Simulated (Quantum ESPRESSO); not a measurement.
# AlAs under biaxial strain, [111] free, part 3 of 4

How do the gap, the valleys and the masses of AlAs change in a film strained to its substrate, grown along [111]? The cell was relaxed beforehand at this level; its volume lies 3.6 % over that of the starting entry.

Quantum ESPRESSO 7.5; DFT PBE, scalar-relativistic, plane waves, PseudoDojo norm-conserving pseudopotentials, table sr-pbe-0.4.1-standard.

So far, gap (eV): step 4 (band edges, strain +0 %) 1.50; step 6 (strain -0.005) 1.46; step 8 (strain 0.005) 1.47; step 10 (strain -0.01) 1.42; step 12 (strain 0.01) 1.44.

## (14) Band edges, strain -1.5 %

Input file bands.in:

```
&control
  verbosity = 'high'
   calculation = 'bands'
   prefix = 'x'
   outdir = './tmp'
   pseudo_dir = './pseudo'
/
&system
  nbnd = 17
   ibrav = 0
   nat = 2
   ntyp = 2
   ecutwfc = 84.0
   occupations = 'smearing'
   smearing = 'gaussian'
   degauss = 0.001
/
&electrons
  diago_full_acc = .true.
  diago_thr_init = 1.0d-9
   conv_thr = 1.0d-10
   mixing_beta = 0.7
   electron_maxstep = 100
/
ATOMIC_SPECIES
 Al     26.9815  Al.upf
 As     74.9216  As.upf
CELL_PARAMETERS angstrom
     0.043083286    2.863861204    2.863861204
     2.863861204    0.043083286    2.863861204
     2.863861204    2.863861204    0.043083286
ATOMIC_POSITIONS crystal
 Al    -0.001092718  -0.001092718  -0.001092718
 As     0.751092718   0.751092718   0.751092718
K_POINTS crystal
 265
   0.000000000  0.500000000  0.500000000 1
   0.000274277  0.518231907  0.518231907 1
   0.018231907  0.500274277  0.518231907 1
   0.018231907  0.518231907  0.500274277 1
   0.013085848  0.513085848  0.525783810 1
  -0.012697962  0.512697962  0.500000000 1
   0.013085848  0.525783810  0.513085848 1
  -0.012697962  0.500000000  0.512697962 1
      [... 257 more points cut here ...]
```

The run is started by

```console
$ OMP_NUM_THREADS=1 mpirun -n 4 pw.x -nk 4 -in bands.in > bands.out
```

Output:

```text
[banner, memory and clock lines left out]
Program PWSCF v.7.5

     Atomic positions and unit cell read from directory:
     ./tmp/x.save/

     Message from routine setup:
     using ibrav=0 with symmetry is DISCOURAGED, use correct ibrav instead

     G-vector sticks info

     bravais-lattice index     =            0
     lattice parameter (alat)  =       7.6540  a.u.
     unit-cell volume          =     309.8638 (a.u.)^3
     number of atoms/cell      =            2
     number of atomic types    =            2
     number of electrons       =        18.00
[...]
k = 0.7384-0.0054-0.0054 (  4040 PWs)   bands (ev):

   -28.0846 -28.0804 -28.0791 -28.0702 -28.0687  -3.5157   1.0031   4.1437
[...]
19.3175

          k = 0.7126 0.0204-0.0054 (  4037 PWs)   bands (ev):

[...]
19.5404

          k = 0.7126-0.0054 0.0204 (  4037 PWs)   bands (ev):

[...]
19.5404

     [... levels at further points cut ...]
          k = 0.0272-0.0324-0.0344 (  3997 PWs)   bands (ev):

   -28.0853 -28.0806 -28.0806 -28.0697 -28.0697  -5.4119   6.1031   6.2778
     6.4161   8.4954  10.5488  10.7473  10.7620  15.2564  15.2731  15.3217
    17.6838

     XML data file, pseudopotentials, collected wavefunctions
```

The job ended after 61 s (4 MPI ranks of Arm Neoverse V1, shared host; peak memory 0.13 GiB; 4 min of CPU time).

Principal masses from central differences at 0.008 and 0.03 1/Å; none where several bands meet, where no mass tensor could be fitted or where the gap at the point is too small for a parabola; 0.04 and 0.08 1/Å away from Γ, extrapolated to zero step, since the plane-wave count jumps with k; further search points (duplicates, points on the flank of a listed extremum, points without a mass tensor) are left out. Band extrema:

```csv
band,point,k1,k2,k3,valleys in the zone,degeneracy,E - E_VBM (eV),direct gap there (eV),m1 (m_e),m2 (m_e),m3 (m_e),DOS mass of one valley (m_e),conductivity mass (m_e),non-parabolicity (1/eV)
conduction,"(0,0.5,0.5)",0,0.5,0.5,3,1,1.377,3.499,0.201,0.298,0.858,0.372,0.316,-
conduction,Γ,0,0,0,1,1,1.857,1.857,0.0978,0.117,0.117,0.11,0.11,0.67
conduction,"(0,0,0.5)",0,0,0.5,3,1,1.962,2.828,0.138,0.148,1.64,0.322,0.205,-
valence,Γ,0,0,0,1,2,0,1.857,-,-,-,-,-,-
```

The gap is 1.377 eV, -118 meV against the first member of the series.

## (15) Cell, strain +1.5 %

The cell differs from the one that the last finished run ended in (α 59.0 → 61.0°, β 59.0 → 61.0°, γ 59.0 → 61.0°; other edges change by under 0.2 %).

Input file relax.in:

```
&control
   calculation = 'relax'
   prefix = 'x'
   outdir = './tmp'
   pseudo_dir = './pseudo'
   tprnfor = .true.
   tstress = .true.
   forc_conv_thr = 1.5d-04
   etot_conv_thr = 1.0d-06
   nstep = 40
/
&system
   ibrav = 0
   nat = 2
   ntyp = 2
   ecutwfc = 84.0
   occupations = 'smearing'
   smearing = 'gaussian'
   degauss = 0.001
/
&electrons
   conv_thr = 1.0d-10
   mixing_beta = 0.7
   electron_maxstep = 100
/
&ions
/
ATOMIC_SPECIES
 Al     26.9815  Al.upf
 As     74.9216  As.upf
CELL_PARAMETERS angstrom
    -0.041810515    2.864879421    2.864879421
     2.864879421   -0.041810515    2.864879421
     2.864879421    2.864879421   -0.041810515
ATOMIC_POSITIONS crystal
 Al     0.000000000   0.000000000   0.000000000
 As     0.750000000   0.750000000   0.750000000
K_POINTS automatic
 6 6 6 0 0 0
```

The run is started by

```console
$ OMP_NUM_THREADS=1 mpirun -n 4 pw.x -nk 4 -in relax.in > relax.out
```

Output:

```text
[banner, memory and clock lines left out]
Program PWSCF v.7.5

     Message from routine setup:
     using ibrav=0 with symmetry is DISCOURAGED, use correct ibrav instead

     G-vector sticks info

     bravais-lattice index     =            0
     lattice parameter (alat)  =       7.6567  a.u.
     unit-cell volume          =     324.3020 (a.u.)^3
     number of atoms/cell      =            2
     number of atomic types    =            2
[...]
bfgs converged in   5 scf cycles and   4 bfgs steps
     (criteria: energy <  1.0E-06 Ry, force <  1.5E-04 Ry/Bohr)

     End of BFGS Geometry Optimization

     Final energy             =    -216.8391347493 Ry

     File ./tmp/x.bfgs deleted, as requested
Begin final coordinates

ATOMIC_POSITIONS (crystal)
Al               0.0009920935        0.0009920935        0.0009920935
As               0.7490079065        0.7490079065        0.7490079065
End final coordinates

     XML data file, charge density, pseudopotentials, collected wavefunctions
[key lines of the parts left out:]
!    total energy              =    -216.83913475 Ry
the Fermi energy is     6.1498 ev
convergence has been achieved in   4 iterations
```

Run time: 31 s. Hardware: 4 MPI ranks; peak memory 0.13 GiB; 2.1 min of CPU time.

With a free strain of -0.69 %, built into this cell, the stress on the free axis is gone.

## (16) Band edges, strain +1.5 %

Input file bands.in:

```
&control
  verbosity = 'high'
   calculation = 'bands'
   prefix = 'x'
   outdir = './tmp'
   pseudo_dir = './pseudo'
/
&system
  nbnd = 17
   ibrav = 0
   nat = 2
   ntyp = 2
   ecutwfc = 84.0
   occupations = 'smearing'
   smearing = 'gaussian'
   degauss = 0.001
/
&electrons
  diago_full_acc = .true.
  diago_thr_init = 1.0d-9
   conv_thr = 1.0d-10
   mixing_beta = 0.7
   electron_maxstep = 100
/
ATOMIC_SPECIES
 Al     26.9815  Al.upf
 As     74.9216  As.upf
CELL_PARAMETERS angstrom
    -0.041810515    2.864879421    2.864879421
     2.864879421   -0.041810515    2.864879421
     2.864879421    2.864879421   -0.041810515
ATOMIC_POSITIONS crystal
 Al     0.000992094   0.000992094   0.000992094
 As     0.749007906   0.749007906   0.749007906
K_POINTS crystal
 318
   0.000000000  0.500000000  0.500000000 1
  -0.000266174  0.518238389  0.518238389 1
   0.018238389  0.499733826  0.518238389 1
   0.018238389  0.518238389  0.499733826 1
   0.012708275  0.512708275  0.525792977 1
  -0.013084702  0.513084702  0.500000000 1
   0.012708275  0.525792977  0.512708275 1
  -0.013084702  0.500000000  0.513084702 1
      [... 310 more points cut here ...]
```

The run is started by

```console
$ OMP_NUM_THREADS=1 mpirun -n 4 pw.x -nk 4 -in bands.in > bands.out
```

Output:

```text
[banner, memory and clock lines left out]
Program PWSCF v.7.5

     Atomic positions and unit cell read from directory:
     ./tmp/x.save/

     Message from routine setup:
     using ibrav=0 with symmetry is DISCOURAGED, use correct ibrav instead

     G-vector sticks info

     bravais-lattice index     =            0
     lattice parameter (alat)  =       7.6567  a.u.
     unit-cell volume          =     324.3020 (a.u.)^3
     number of atoms/cell      =            2
     number of atomic types    =            2
     number of electrons       =        18.00
[...]
k = 0.7279 0.0051 0.0051 (  4209 PWs)   bands (ev):

   -28.5687 -28.5672 -28.5621 -28.5571 -28.5560  -3.9011   0.6666   3.7633
[...]
18.6204

          k = 0.7021 0.0309 0.0051 (  4208 PWs)   bands (ev):

[...]
18.7428

          k = 0.7021 0.0051 0.0309 (  4208 PWs)   bands (ev):

[...]
18.7428

     [... levels at further points cut ...]
          k =-0.3264-0.3860-0.3860 (  4214 PWs)   bands (ev):

   -28.5682 -28.5682 -28.5626 -28.5562 -28.5562  -4.3190   0.6286   4.8702
     4.9706   7.7805  10.3572  10.4927  13.4986  16.2974  17.0238  17.2484
    17.9014

     XML data file, pseudopotentials, collected wavefunctions
```

Wall time 77 s (4 MPI ranks); peak memory 0.13 GiB; 5.1 min of CPU time.

Principal masses from central differences at 0.008 and 0.03 1/Å; none where several bands meet, where no mass tensor could be fitted or where the gap at the point is too small for a parabola; 0.04 and 0.08 1/Å away from Γ, extrapolated to zero step, since the plane-wave count jumps with k; further search points (duplicates, points on the flank of a listed extremum, points without a mass tensor) are left out. Band extrema:

```
      band             point    k1    k2    k3  valleys in the zone  degeneracy  E - E_VBM (eV)  direct gap there (eV)  m1 (m_e)  m2 (m_e)  m3 (m_e)  DOS mass of one valley (m_e)  conductivity mass (m_e)  non-parabolicity (1/eV)
conduction       (0,0.5,0.5)     0   0.5   0.5                    3           1           1.414                  3.483     0.206     0.308     0.918                         0.387                    0.326                        -
conduction                 Γ     0     0     0                    1           1           1.477                  1.477    0.0917    0.0917     0.102                         0.095                   0.0949                     0.74
conduction         (0,0,0.5)     0     0   0.5                    3           1           1.883                  2.698     0.136     0.144      1.68                          0.32                    0.202                        -
   valence                 Γ     0     0     0                    1           1               0                  1.477    0.0818      1.12      1.12                         0.467                    0.214                      9.1
conduction  (-0.5,-0.5,-0.5)  -0.5  -0.5  -0.5                    1           1           1.648                  2.631     0.139     0.139       1.6                         0.314                      0.2                        -
```

The gap is 1.414 eV, -81 meV against the first member of the series.

## (17) Cell, strain -2 %

The cell differs from the one that the last finished run ended in (α 61.0 → 58.7°, β 61.0 → 58.7°, γ 61.0 → 58.7°; other edges change by under 0.2 %).

relax.in, as its differences from that of step 15:

```diff
@@ -31,5 +31,5 @@
 CELL_PARAMETERS angstrom
-    -0.041810515    2.864879421    2.864879421
-     2.864879421   -0.041810515    2.864879421
-     2.864879421    2.864879421   -0.041810515
+     0.057503777    2.863963026    2.863963026
+     2.863963026    0.057503777    2.863963026
+     2.863963026    2.863963026    0.057503777
 ATOMIC_POSITIONS crystal
```

The run is started by

```console
$ OMP_NUM_THREADS=1 mpirun -n 4 pw.x -nk 4 -in relax.in > relax.out
```

Output:

```text
[banner, memory and clock lines left out]
Program PWSCF v.7.5

     Message from routine setup:
     using ibrav=0 with symmetry is DISCOURAGED, use correct ibrav instead

     G-vector sticks info

     bravais-lattice index     =            0
     lattice parameter (alat)  =       7.6546  a.u.
     unit-cell volume          =     307.5033 (a.u.)^3
     number of atoms/cell      =            2
     number of atomic types    =            2
[...]
bfgs converged in   5 scf cycles and   4 bfgs steps
     (criteria: energy <  1.0E-06 Ry, force <  1.5E-04 Ry/Bohr)

     End of BFGS Geometry Optimization

     Final energy             =    -216.8384451653 Ry

     File ./tmp/x.bfgs deleted, as requested
Begin final coordinates

ATOMIC_POSITIONS (crystal)
Al              -0.0014725930       -0.0014725930       -0.0014725930
As               0.7514725930        0.7514725930        0.7514725930
End final coordinates

     XML data file, charge density, pseudopotentials, collected wavefunctions
[key lines of the parts left out:]
!    total energy              =    -216.83844517 Ry
the Fermi energy is     6.9997 ev
convergence has been achieved in   4 iterations
```

It took 31 s on 4 MPI ranks; peak memory 0.13 GiB; 2.1 min of CPU time.

With a free strain of +1.01 %, built into this cell, the stress on the free axis is gone.

## (18) Band edges, strain -2 %

Input file bands.in:

```
&control
  verbosity = 'high'
   calculation = 'bands'
   prefix = 'x'
   outdir = './tmp'
   pseudo_dir = './pseudo'
/
&system
  nbnd = 17
   ibrav = 0
   nat = 2
   ntyp = 2
   ecutwfc = 84.0
   occupations = 'smearing'
   smearing = 'gaussian'
   degauss = 0.001
/
&electrons
  diago_full_acc = .true.
  diago_thr_init = 1.0d-9
   conv_thr = 1.0d-10
   mixing_beta = 0.7
   electron_maxstep = 100
/
ATOMIC_SPECIES
 Al     26.9815  Al.upf
 As     74.9216  As.upf
CELL_PARAMETERS angstrom
     0.057503777    2.863963026    2.863963026
     2.863963026    0.057503777    2.863963026
     2.863963026    2.863963026    0.057503777
ATOMIC_POSITIONS crystal
 Al    -0.001472593  -0.001472593  -0.001472593
 As     0.751472593   0.751472593   0.751472593
K_POINTS crystal
 265
   0.000000000  0.500000000  0.500000000 1
   0.000366080  0.518232555  0.518232555 1
   0.018232555  0.500366080  0.518232555 1
   0.018232555  0.518232555  0.500366080 1
   0.013151221  0.513151221  0.525784726 1
  -0.012633505  0.512633505  0.500000000 1
   0.013151221  0.525784726  0.513151221 1
  -0.012633505  0.500000000  0.512633505 1
      [... 257 more points cut here ...]
```

The run is started by

```console
$ OMP_NUM_THREADS=1 mpirun -n 4 pw.x -nk 4 -in bands.in > bands.out
```

Output:

```text
[banner, memory and clock lines left out]
Program PWSCF v.7.5

     Atomic positions and unit cell read from directory:
     ./tmp/x.save/

     Message from routine setup:
     using ibrav=0 with symmetry is DISCOURAGED, use correct ibrav instead

     G-vector sticks info

     bravais-lattice index     =            0
     lattice parameter (alat)  =       7.6546  a.u.
     unit-cell volume          =     307.5033 (a.u.)^3
     number of atoms/cell      =            2
     number of atomic types    =            2
     number of electrons       =        18.00
[...]
k = 0.7403-0.0072-0.0072 (  4004 PWs)   bands (ev):

   -28.0021 -27.9969 -27.9955 -27.9852 -27.9836  -3.4480   1.0623   4.1823
[...]
19.4577

          k = 0.7145 0.0186-0.0072 (  4007 PWs)   bands (ev):

[...]
19.6568

          k = 0.7145-0.0072 0.0186 (  4007 PWs)   bands (ev):

[...]
19.6568

     [... levels at further points cut ...]
          k = 0.0265-0.0331-0.0346 (  3960 PWs)   bands (ev):

   -28.0029 -27.9970 -27.9970 -27.9848 -27.9848  -5.3695   6.1619   6.3660
     6.5260   8.6138  10.6172  10.8749  10.8893  15.3571  15.3741  15.4525
    17.7978

     XML data file, pseudopotentials, collected wavefunctions
```

Run time: 61 s. Hardware: 4 MPI ranks; peak memory 0.13 GiB; 4 min of CPU time.

Principal masses from central differences at 0.008 and 0.03 1/Å; none where several bands meet, where no mass tensor could be fitted or where the gap at the point is too small for a parabola; 0.04 and 0.08 1/Å away from Γ, extrapolated to zero step, since the plane-wave count jumps with k; further search points (duplicates, points on the flank of a listed extremum, points without a mass tensor) are left out. Band extrema:

```csv
band,point,k1,k2,k3,valleys in the zone,degeneracy,E - E_VBM (eV),direct gap there (eV),m1 (m_e),m2 (m_e),m3 (m_e),DOS mass of one valley (m_e),conductivity mass (m_e),non-parabolicity (1/eV)
conduction,"(0,0.5,0.5)",0,0.5,0.5,3,1,1.328,3.46,0.192,0.319,0.844,0.372,0.315,-
conduction,Γ,0,0,0,1,1,1.87,1.87,0.0954,0.123,0.123,0.113,0.112,0.66
conduction,"(0,0,0.5)",0,0,0.5,3,1,1.94,2.829,0.137,0.15,1.64,0.323,0.206,-
valence,Γ,0,0,0,1,2,0,1.87,-,-,-,-,-,-
```

The gap is 1.328 eV, -167 meV against the first member of the series.

## (19) Cell, strain +2 %

The cell differs from the one that the last finished run ended in (α 58.7 → 61.3°, β 58.7 → 61.3°, γ 58.7 → 61.3°; other edges change by under 0.2 %).

relax.in, as its differences from that of step 17:

```diff
@@ -31,5 +31,5 @@
 CELL_PARAMETERS angstrom
-     0.057503777    2.863963026    2.863963026
-     2.863963026    0.057503777    2.863963026
-     2.863963026    2.863963026    0.057503777
+    -0.055760081    2.865248524    2.865248524
+     2.865248524   -0.055760081    2.865248524
+     2.865248524    2.865248524   -0.055760081
 ATOMIC_POSITIONS crystal
```

The run is started by

```console
$ OMP_NUM_THREADS=1 mpirun -n 4 pw.x -nk 4 -in relax.in > relax.out
```

Output:

```text
[banner, memory and clock lines left out]
Program PWSCF v.7.5

     Message from routine setup:
     using ibrav=0 with symmetry is DISCOURAGED, use correct ibrav instead

     G-vector sticks info

     bravais-lattice index     =            0
     lattice parameter (alat)  =       7.6580  a.u.
     unit-cell volume          =     326.7443 (a.u.)^3
     number of atoms/cell      =            2
     number of atomic types    =            2
[...]
bfgs converged in   5 scf cycles and   4 bfgs steps
     (criteria: energy <  1.0E-06 Ry, force <  1.5E-04 Ry/Bohr)

     End of BFGS Geometry Optimization

     Final energy             =    -216.8385901267 Ry

     File ./tmp/x.bfgs deleted, as requested
Begin final coordinates

ATOMIC_POSITIONS (crystal)
Al               0.0013128517        0.0013128517        0.0013128517
As               0.7486871483        0.7486871483        0.7486871483
End final coordinates

     XML data file, charge density, pseudopotentials, collected wavefunctions
[key lines of the parts left out:]
!    total energy              =    -216.83859013 Ry
the Fermi energy is     6.0262 ev
convergence has been achieved in   4 iterations
```

Run time: 31 s. Hardware: 4 MPI ranks; peak memory 0.13 GiB.

With a free strain of -0.92 %, built into this cell, the stress on the free axis is gone.

(Continued in part 4 of 4.)

[Launcher and loader lines and one remark on files are left out of these logs.]

[Logs are printed without paths, hosts, clocks, repeated set-up lines and the standing remarks that a program may print on its own settings, such as how far it seeks lower states.]

[Hosts, paths, dates, database ids (printed as entryN), source tags and the programs' standing remarks are cut or masked in the printed files.]
